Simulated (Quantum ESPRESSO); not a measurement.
# CaS (Oldhamite): interpolated phonons against the q mesh, part 2 of 4

Aim: what coarser q meshes make of the phonon bands of CaS (Oldhamite).

Quantum ESPRESSO 7.5; DFT LDA, scalar-relativistic, plane waves, PseudoDojo stringent norm-conserving pseudopotentials.

So far. Step 2 (A probe with smearing): A gap of 2.1 eV opens on this mesh, so the crystal is taken as an insulator; the start stands at -3.9 GPa. Step 4 (Ground state): The cell stands at -0.004 GPa, close enough for phonons. The relaxed cell has a = 5.562 Å (conventional setting).

The database entry behind the starting cell differs from later determinations by our own check (0.1 to 0.3 % short, probably kX units), so it need not match the best structure at ambient conditions.

### 5. Linear response on the mesh

Linear response treats each wavevector in the unit cell, with no supercell; the 4×4×4 mesh fixes the range of the force constants to be had.

File ph.in:

```
phonons
&INPUTPH
  prefix = 'x'
  outdir = './tmp'
  fildyn = 'x.dyn'
  tr2_ph = 1.0d-18
  epsil  = .true.
  ldisp  = .true.
  nq1    = 4
  nq2    = 4
  nq3    = 4
/
```

On the command line:

```
OMP_NUM_THREADS=1 mpirun -n 4 ph.x -nk 4 -in ph.in > ph.out
```

Numbers of over 12 decimals in the logs are rounded to 6 here.

What it wrote:

```text
[banners, grids, parts of the stress and lines that vanish by symmetry left out]
[banner, memory and clock lines left out]
Program PHONON v.7.5

[...]
Exchange-correlation= PW
                           (   1   4   0   0   0   0   0)
[...]
(   8 q-points):
[...]
kinetic-energy cut-off    =      72.0000  Ry
     charge density cut-off    =     288.0000  Ry
     convergence threshold     =      1.0E-18
[...]
Exchange-correlation= PW
                           (   1   4   0   0   0   0   0)
[...]
q = (   0.0000000   0.0000000   0.0000000 )
     49 Sym.Ops. (with q -> -q+G )
     G cutoff =  402.9924  (  23973 G-vectors)     FFT grid: ( 45, 45, 45)
     number of k points=    29
[...]
Mode symmetry, O_h (m-3m)  point group:
[...]
Dielectric constant
[...]
End of electric fields calculation
          Dielectric constant in cartesian axis
          (       5.424858070      -0.000000000      -0.000000000 )
          (      -0.000000000       5.424858070       0.000000000 )
          (      -0.000000000       0.000000000       5.424858070 )
          Effective charges (d Force / dE) in cartesian axis without acoustic sum rule applied (asr)
           atom    1  Ca    Mean Z*:        2.35704
      Ex  (        2.35704       -0.00000        0.00000 )
      Ey  (       -0.00000        2.35704       -0.00000 )
      Ez  (        0.00000       -0.00000        2.35704 )
           atom    2  S     Mean Z*:       -2.36082
      Ex  (       -2.36082       -0.00000        0.00000 )
      Ey  (       -0.00000       -2.36082        0.00000 )
      Ez  (        0.00000        0.00000       -2.36082 )
          Effective charges Sum: Mean:       -0.00378
[...]
Effective charges (d Force / dE) in cartesian axis with asr applied:
           atom    1  Ca    Mean Z*:        2.35893
[...]
atom    2  S     Mean Z*:       -2.35893
[...]
Representation #   1 modes #   1   2   3
[...]
End of self-consistent calculation
     Convergence has been achieved
     Representation #   2 modes #   4   5   6
[...]
End of self-consistent calculation
     Convergence has been achieved
[...]
Dielectric constant in cartesian axis
          (       5.424858070      -0.000000000      -0.000000000 )
          (      -0.000000000       5.424858070       0.000000000 )
          (      -0.000000000       0.000000000       5.424858070 )
          Effective charges (d Force / dE) in cartesian axis without acoustic sum rule applied (asr)
           atom    1  Ca    Mean Z*:        2.35704
      Ex  (        2.35704       -0.00000        0.00000 )
      Ey  (       -0.00000        2.35704       -0.00000 )
      Ez  (        0.00000       -0.00000        2.35704 )
           atom    2  S     Mean Z*:       -2.36082
      Ex  (       -2.36082       -0.00000        0.00000 )
      Ey  (       -0.00000       -2.36082        0.00000 )
      Ez  (        0.00000        0.00000       -2.36082 )
          Effective charges Sum: Mean:       -0.00378
[...]
Effective charges (d Force / dE) in cartesian axis with asr applied:
           atom    1  Ca    Mean Z*:        2.35893
[...]
atom    2  S     Mean Z*:       -2.35893
[...]
Effective charges (d P / du) in cartesian axis
[...]
q = (    0.000000000   0.000000000   0.000000000 )
[...]
freq (    1) =       0.030975 [THz] =       1.033201 [cm-1]
     freq (    2) =       0.030975 [THz] =       1.033201 [cm-1]
     freq (    3) =       0.030975 [THz] =       1.033201 [cm-1]
     freq (    4) =       7.272172 [THz] =     242.573531 [cm-1]
     freq (    5) =       7.272172 [THz] =     242.573531 [cm-1]
     freq (    6) =       7.272172 [THz] =     242.573531 [cm-1]
[...]
Mode symmetry, O_h (m-3m)  point group:
     freq (   1-   3) =          1.0  [cm-1]   --> T_1u G_15  G_4- I
     freq (   4-   6) =        242.6  [cm-1]   --> T_1u G_15  G_4- I
[...]
Mode symmetry, C_3v (3m)   point group:
[...]
Representation #   1 mode #   1
[...]
End of self-consistent calculation
     Convergence has been achieved
     Representation #   2 mode #   2
[...]
End of self-consistent calculation
     Convergence has been achieved
     Representation #   3 modes #   3   4
[...]
Convergence has been achieved
     Representation #   4 modes #   5   6
[...]
Convergence has been achieved
[...]
q = (   -0.176776695   0.176776695  -0.176776695 )
[...]
freq (    1) =       3.257933 [THz] =     108.672947 [cm-1]
     freq (    2) =       3.257933 [THz] =     108.672947 [cm-1]
     freq (    3) =       4.775873 [THz] =     159.305965 [cm-1]
     freq (    4) =       7.039065 [THz] =     234.797944 [cm-1]
     freq (    5) =       7.039065 [THz] =     234.797944 [cm-1]
     freq (    6) =      10.137332 [THz] =     338.145013 [cm-1]
[...]
Mode symmetry, C_3v (3m)   point group:
     freq (   1-   2) =        108.7  [cm-1]   --> E    L_3
     freq (   3-   3) =        159.3  [cm-1]   --> A_1  L_1
     freq (   4-   5) =        234.8  [cm-1]   --> E    L_3
     freq (   6-   6) =        338.1  [cm-1]   --> A_1  L_1
[...]
Mode symmetry, D_3d (-3m)  point group:
[...]
Representation #   1 mode #   1
[...]
Convergence has been achieved
     Representation #   2 modes #   2   3
[...]
Convergence has been achieved
     Representation #   3 mode #   4
[...]
Convergence has been achieved
     Representation #   4 modes #   5   6
[...]
Convergence has been achieved
[...]
q = (    0.353553391  -0.353553391   0.353553391 )
[...]
freq (    1) =       5.195206 [THz] =     173.293406 [cm-1]
     freq (    2) =       5.195206 [THz] =     173.293406 [cm-1]
[...]
Mode symmetry, D_3d (-3m)  point group:
     freq (   1-   2) =        173.3  [cm-1]   --> E_u  L_3'
     freq (   3-   4) =        209.2  [cm-1]   --> E_g  L_3
     freq (   5-   5) =        271.8  [cm-1]   --> A_1g L_1
     freq (   6-   6) =        284.5  [cm-1]   --> A_2u L_2'
[...]
Mode symmetry, C_4v (4mm)  point group:
[...]
Convergence has been achieved
[...]
Convergence has been achieved
[...]
Convergence has been achieved
[...]
Convergence has been achieved
[...]
q = (    0.000000000   0.353553391   0.000000000 )
[...]
Mode symmetry, C_4v (4mm)  point group:
     freq (   1-   2) =         90.1  [cm-1]   --> E    G_5 D_5
     freq (   3-   3) =        192.1  [cm-1]   --> A_1  G_1 D_1
     freq (   4-   5) =        247.8  [cm-1]   --> E    G_5 D_5
     freq (   6-   6) =        288.4  [cm-1]   --> A_1  G_1 D_1
[...]
Mode symmetry, C_s (m)     point group:
[...]
q = (    0.530330086  -0.176776695   0.530330086 )
[...]
Mode symmetry, C_s (m)     point group:
     freq (   1-   1) =        143.6  [cm-1]   --> A''
     freq (   2-   2) =        169.1  [cm-1]   --> A'
     freq (   3-   3) =        202.9  [cm-1]   --> A'
     freq (   4-   4) =        235.0  [cm-1]   --> A''
     freq (   5-   5) =        251.4  [cm-1]   --> A'
     freq (   6-   6) =        273.4  [cm-1]   --> A'
[...]
Mode symmetry, C_2v (mm2)  point group:
[...]
q = (    0.353553391   0.000000000   0.353553391 )
[...]
Mode symmetry, C_2v (mm2)  point group:
     freq (   1-   1) =        133.9  [cm-1]   --> B_2  D_4  S_4
     freq (   2-   2) =        169.8  [cm-1]   --> B_1  D_3  S_3
     freq (   3-   3) =        212.0  [cm-1]   --> B_1  D_3  S_3
     freq (   4-   4) =        227.6  [cm-1]   --> A_1  D_1  S_1
     freq (   5-   5) =        255.5  [cm-1]   --> B_2  D_4  S_4
     freq (   6-   6) =        281.9  [cm-1]   --> A_1  D_1  S_1
[...]
Mode symmetry, D_4h(4/mmm) point group:
[...]
Convergence has been achieved
[...]
Convergence has been achieved
[...]
Convergence has been achieved
[...]
Convergence has been achieved
[...]
q = (    0.000000000  -0.707106781   0.000000000 )
[...]
freq (    5) =       7.503135 [THz] =     250.277650 [cm-1]
     freq (    6) =       8.007970 [THz] =     267.117125 [cm-1]
[...]
Mode symmetry, D_4h(4/mmm) point group:
     freq (   1-   2) =        122.3  [cm-1]   --> E_u  X_5' M_5'
     freq (   3-   3) =        185.2  [cm-1]   --> A_2u X_4' M_4'
     freq (   4-   5) =        250.3  [cm-1]   --> E_u  X_5' M_5'
     freq (   6-   6) =        267.1  [cm-1]   --> A_2u X_4' M_4'
[...]
Mode symmetry, D_2d (-42m) point group:
[...]
Representation #   1 mode #   1
[...]
Convergence has been achieved
     Representation #   2 mode #   2
[...]
Convergence has been achieved
     Representation #   3 modes #   3   4
[...]
End of self-consistent calculation
     Convergence has been achieved
     Representation #   4 modes #   5   6
[...]
End of self-consistent calculation
     Convergence has been achieved
[...]
q = (   -0.353553391  -0.707106781   0.000000000 )
[...]
freq (    1) =       4.823333 [THz] =     160.889086 [cm-1]
     freq (    2) =       4.823333 [THz] =     160.889086 [cm-1]
     freq (    3) =       6.175013 [THz] =     205.976249 [cm-1]
     freq (    4) =       6.944392 [THz] =     231.639973 [cm-1]
     freq (    5) =       7.806433 [THz] =     260.394574 [cm-1]
     freq (    6) =       7.806433 [THz] =     260.394574 [cm-1]
[...]
Mode symmetry, D_2d (-42m) point group:
     freq (   1-   2) =        160.9  [cm-1]   --> E    X_5  W_3
     freq (   3-   3) =        206.0  [cm-1]   --> B_2  X_3  W_2
     freq (   4-   4) =        231.6  [cm-1]   --> A_1  X_1  W_1
     freq (   5-   6) =        260.4  [cm-1]   --> E    X_5  W_3
```

The job ended after 21 min (4 MPI ranks of AMD EPYC 9R45, shared host).

Read from the output:

```yaml
miss_of_the_charge_sum_rule: 0.003780 e
largest_acoustic_frequency_at_the_zone_centre_before_the_sum_rule: 1.03 cm⁻¹
highest_optical_zone_centre_mode_no_lo_to_term: 242.6 cm⁻¹
lowest_optical_zone_centre_mode: 242.6 cm⁻¹
mean_high_frequency_dielectric_constant: 5.425
largest_born_charge_in_size_third_of_the_trace: 2.361 e
lowest_mode_on_the_q_mesh_acoustic_ones_at_the_zone_centre_apart: 90.11 cm⁻¹
```

Frequencies (cm⁻¹) at each irreducible wavevector; negative means imaginary. Frequencies by wavevector:

| q (fractions) | star | mode 1 | mode 2 | mode 3 | mode 4 | mode 5 | mode 6 |
| --- | --- | --- | --- | --- | --- | --- | --- |
| 0 0 0 | 1 | 1.03 | 1.03 | 1.03 | 242.6 | 242.6 | 242.6 |
| 0 0 0.25 | 8 | 108.7 | 108.7 | 159.3 | 234.8 | 234.8 | 338.1 |
| 0 0 -0.5 | 4 | 173.3 | 173.3 | 209.2 | 209.2 | 271.8 | 284.5 |
| 0 0.25 0.25 | 6 | 90.11 | 90.11 | 192.1 | 247.8 | 247.8 | 288.4 |
| 0 0.25 -0.5 | 24 | 143.6 | 169.1 | 202.9 | 235 | 251.4 | 273.4 |
| 0 0.25 -0.25 | 12 | 133.9 | 169.8 | 212 | 227.7 | 255.5 | 281.9 |
| 0 -0.5 -0.5 | 3 | 122.3 | 122.3 | 185.2 | 250.3 | 250.3 | 267.1 |
| 0.25 -0.5 -0.25 | 6 | 160.9 | 160.9 | 206 | 231.6 | 260.4 | 260.4 |

Born charge (rows field, columns displacement), before the sum rule (e), principal values of the symmetric part by kind of site:

| atom | atoms with these values | low | middle | high | mean |
| --- | --- | --- | --- | --- | --- |
| Ca1 | 1 | 2.36 | 2.36 | 2.36 | 2.36 |
| S2 | 1 | -2.36 | -2.36 | -2.36 | -2.36 |

In full for Ca1:

```
2.36 0.00 0.00
0.00 2.36 0.00
0.00 0.00 2.36
```

High-frequency dielectric tensor:

```
5.42 0.00 0.00
0.00 5.42 0.00
0.00 0.00 5.42
```

The acoustic modes at Γ come out as far as 1.0 cm⁻¹ from zero, where they should vanish, a small numerical error; the Born charges miss their sum rule by 0.0038 e, which is good.

### 6. Fourier transform to real space

The dynamical matrices of the mesh are Fourier-transformed to force constants in real space, after the long-range dipole part is taken out.

File q2r.in:

```
&INPUT
  fildyn = 'x.dyn'
  zasr   = 'simple'
  flfrc  = 'x.fc'
/
```

On the command line:

```
q2r.x < q2r.in > q2r.out
```

What it wrote:

```text
[banners, grids, parts of the stress and lines that vanish by symmetry left out]
[banner, memory and clock lines left out]
Program Q2R v.7.5

  reading grid info from file x.dyn0

  reading force constants from file x.dyn1
 macroscopic fields = T
   5.42486  -0.00000  -0.00000
  -0.00000   5.42486   0.00000
[...]
na=            1
[...]
na=            2
[...]
-0.00000  -2.36082   0.00000
   0.00000   0.00000  -2.36082
  alpha Ewald:    1.399279
  nqs=            1
 q=   0.00000000  0.00000000  0.00000000
  reading force constants from file x.dyn2
  alpha Ewald:    1.399279
  nqs=            8
 q=  -0.17677670  0.17677670 -0.17677670
[...]
reading force constants from file x.dyn7
  alpha Ewald:    1.399279
  nqs=            3
[...]
reading force constants from file x.dyn8
  alpha Ewald:    1.399279
  nqs=            6
[...]
q=  -0.70710678 -0.35355339 -0.00000000
 q=   0.00000000 -0.35355339 -0.70710678

      q-space grid ok, #points =   64

      fft-check warning: sum of imaginary terms = 2.518146E-09
```

The job ended after 0.62 s (1 thread).

### 7. Interpolated phonon bands

From the force constants any wavevector is cheap; points of the mesh come back as solved, but for the sum rule and, in polar crystals, the LO-TO term at Γ; the rest is interpolation.

File matdyn.in:

```
&INPUT
  asr              = 'simple'
  flfrc            = 'x.fc'
  flfrq            = 'x.freq'
  flvec            = 'x.modes'
  q_in_band_form   = .true.
  q_in_cryst_coord = .true.
/
8
  0.0000000   0.0000000   0.0000000  12  ! GAMMA
 -0.0000000   0.5000000   0.5000000  12  ! X
 -0.0000000   0.6250000   0.3750000   1  ! U
 -0.3750000   0.3750000   0.0000000  12  ! K
  0.0000000   0.0000000   0.0000000  12  ! GAMMA
  0.0000000   0.5000000   0.0000000  12  ! L
 -0.2500000   0.5000000   0.2500000  12  ! W
 -0.0000000   0.5000000   0.5000000   1  ! X
```

On the command line:

```
matdyn.x -in matdyn.in > matdyn.out
```

What it wrote:

```text
[banner, memory and clock lines left out]
Program MATDYN v.7.5

 mass for atomic type   1 not given; uses mass from file x.fc
 mass for atomic type   2 not given; uses mass from file x.fc
```

Elapsed: 0.6 s, on 1 thread.

Numbers from this step:

```
lowest frequency on the path : 0 cm⁻¹
```

Matdyn.x, sum rule simple. Phonon branches along the path, in cm⁻¹:

| point | branch 1 | branch 2 | branch 3 | branch 4 | branch 5 | branch 6 |
| --- | --- | --- | --- | --- | --- | --- |
| Γ | 0 | 0 | 0 | 243 | 243 | 353 |
| halfway | 90 | 90 | 192 | 248 | 248 | 288 |
| X | 122 | 122 | 185 | 250 | 250 | 267 |
| halfway | 130 | 143 | 182 | 246 | 256 | 266 |
| U | 150 | 174 | 188 | 235 | 263 | 263 |
| jump to K | 150 | 174 | 188 | 235 | 263 | 263 |
| halfway | 107 | 140 | 187 | 222 | 252 | 314 |
| Γ | 0 | 0 | 0 | 243 | 243 | 353 |
| halfway | 109 | 109 | 159 | 235 | 235 | 338 |
| L | 173 | 173 | 209 | 209 | 272 | 284 |
| halfway | 167 | 168 | 221 | 222 | 260 | 267 |
| W | 161 | 161 | 206 | 232 | 260 | 260 |
| halfway | 136 | 160 | 180 | 248 | 254 | 265 |
| X | 122 | 122 | 185 | 250 | 250 | 267 |

The phonon branches as a text plot (rows in cm⁻¹):

```
    346 |***                       *********
    331 |   **                   **         ***
    316 |                       *              *
    302 |     *                *                *
    287 |      *              *                  ***
    272 |       *   *****                        ******       ***
    257 |        *** *************                   ************
    243 |************ ****   *    **********    *           ****
    228 |                 *** * ***         ****     *******
    213 |       ***       ******                ****** ****
    199 |      *   *                          *            *
    184 |           ******      *            *              *****
    169 |     *          ******  *               ********* ***
    154 |               * ***  *            *  **        **** *
    140 |    *         ***   ** * *        *  *              * *
    125 |          *****       * *           *                ***
    110 |   *    **             *  *      * *
     96 |      **                **        *
     81 |     *                   **     **
     66 |  * *                      *
     51 |   *                      **   **
     37 | **                        *** *
     22 | *                          **
      7 |*                             *
         Γ           X  U|K            Γ         L        W     X
```

All branches are real along the path.

### 8. Density of states

Sums over the zone need many more wavevectors than were solved, so the interpolation is sampled on a dense mesh.

File matdyn.in:

```
&INPUT
  asr    = 'simple'
  flfrc  = 'x.fc'
  dos    = .true.
  fldos  = 'x.dos'
  nk1    = 14
  nk2    = 14
  nk3    = 14
  deltaE = 1.0
/
```

On the command line:

```
matdyn.x -in matdyn.in > matdyn.out
```

What it wrote:

```text
[banner, memory and clock lines left out]
Program MATDYN v.7.5

 mass for atomic type   1 not given; uses mass from file x.fc
 mass for atomic type   2 not given; uses mass from file x.fc
```

It took 2.3 s on 1 thread.

Numbers from this step:

* share of modes beyond 3i cm⁻¹ on the dense interpolated mesh: 0
* zero-point energy per atom: 38.67 meV
* heat capacity at 300 K: 22.86 J/(mol atoms K)
* vibrational entropy at 300 K: 27.27 J/(mol atoms K)

The phonon density of states has structure finer than the step of the table below, so its rows give means over 10 cm⁻¹, whole bins alone (the curve runs from 0 to 354 cm⁻¹). Peaks (cm⁻¹: height): total 158.0: 0.0392, 172.0: 0.0694, 212.0: 0.0789, 248.0: 0.0730, 258.0: 0.0668, 264.0: 0.0758; Ca 172.0: 0.0586, 212.0: 0.0225, 248.0: 0.0292, 258.0: 0.0291, 264.0: 0.0197; S 170.0: 0.0133, 212.0: 0.0565, 248.0: 0.0438, 258.0: 0.0377, 264.0: 0.0561.

Tetrahedra. Phonon density of states against wavenumber; means over each step; values in 1/cm⁻¹/cell:

| wavenumber (cm⁻¹) | total | Ca | S |
| --- | --- | --- | --- |
| 10 | 1.6e-5 | 1.0e-5 | 6.5e-6 |
| 20 | 6.5e-5 | 3.5e-5 | 2.8e-5 |
| 30 | 2.6e-4 | 1.5e-4 | 1.2e-4 |
| 40 | 6.5e-4 | 3.6e-4 | 2.9e-4 |
| 50 | 0.00110 | 6.2e-4 | 4.8e-4 |
| 60 | 0.00183 | 0.00103 | 7.9e-4 |
| 70 | 0.00279 | 0.00159 | 0.00120 |
| 80 | 0.00408 | 0.00235 | 0.00172 |
| 90 | 0.00575 | 0.00336 | 0.00239 |
| 100 | 0.00834 | 0.00495 | 0.00339 |
| 110 | 0.0109 | 0.00661 | 0.00433 |
| 120 | 0.0161 | 0.00991 | 0.00619 |
| 130 | 0.0219 | 0.0138 | 0.00814 |
| 140 | 0.0245 | 0.0159 | 0.00852 |
| 150 | 0.0289 | 0.0197 | 0.00916 |
| 160 | 0.0329 | 0.0241 | 0.00887 |
| 170 | 0.0483 | 0.0397 | 0.00854 |
| 180 | 0.00761 | 0.00546 | 0.00215 |
| 190 | 0.0117 | 0.00745 | 0.00425 |
| 200 | 0.0168 | 0.0101 | 0.00673 |
| 210 | 0.0466 | 0.0179 | 0.0288 |
| 220 | 0.0202 | 0.00547 | 0.0148 |
| 230 | 0.0438 | 0.0147 | 0.0290 |
| 240 | 0.0532 | 0.0211 | 0.0321 |
| 250 | 0.0575 | 0.0231 | 0.0344 |
| 260 | 0.0549 | 0.0195 | 0.0354 |
| 270 | 0.0265 | 0.00746 | 0.0190 |
| 280 | 0.0128 | 0.00534 | 0.00742 |
| 290 | 0.0100 | 0.00472 | 0.00532 |
| 300 | 0.00778 | 0.00363 | 0.00416 |
| 310 | 0.00657 | 0.00306 | 0.00351 |
| 320 | 0.00556 | 0.00257 | 0.00299 |
| 330 | 0.00457 | 0.00209 | 0.00247 |
| 340 | 0.00338 | 0.00153 | 0.00185 |

Harmonic thermodynamic functions per atom, summed over the density of states scaled to three modes an atom; melting is ignored. Thermodynamic functions:

| T (K) | F_vib (meV/atom) | S (J/mol-atom/K) | C_V (J/mol-atom/K) |
| --- | --- | --- | --- |
| 0 | 38.67 | 0 | 0 |
| 50 | 38.53 | 1.176 | 3.597 |
| 100 | 36.64 | 6.582 | 12.68 |
| 200 | 23.46 | 18.41 | 20.59 |
| 300 | -0.45 | 27.27 | 22.86 |
| 400 | -32.33 | 33.98 | 23.73 |
| 500 | -70.41 | 39.33 | 24.16 |
| 600 | -113.5 | 43.76 | 24.4 |
| 700 | -160.9 | 47.53 | 24.54 |
| 800 | -211.9 | 50.81 | 24.63 |
| 900 | -266.1 | 53.72 | 24.7 |
| 1000 | -323.1 | 56.32 | 24.74 |

At 300 K the heat capacity has reached 92 % of the Dulong-Petit value.

(Continued in part 3 of 4.)

[Host names and launcher messages were left out of these logs when they were recorded.]

[Logs are printed without paths, hosts, clocks, repeated set-up lines and the standing remarks that a program may print on its own settings, such as how far it seeks lower states.]

[Hosts, paths, dates, database ids (printed as entryN), source tags and the programs' standing remarks are cut or masked in the printed files.]
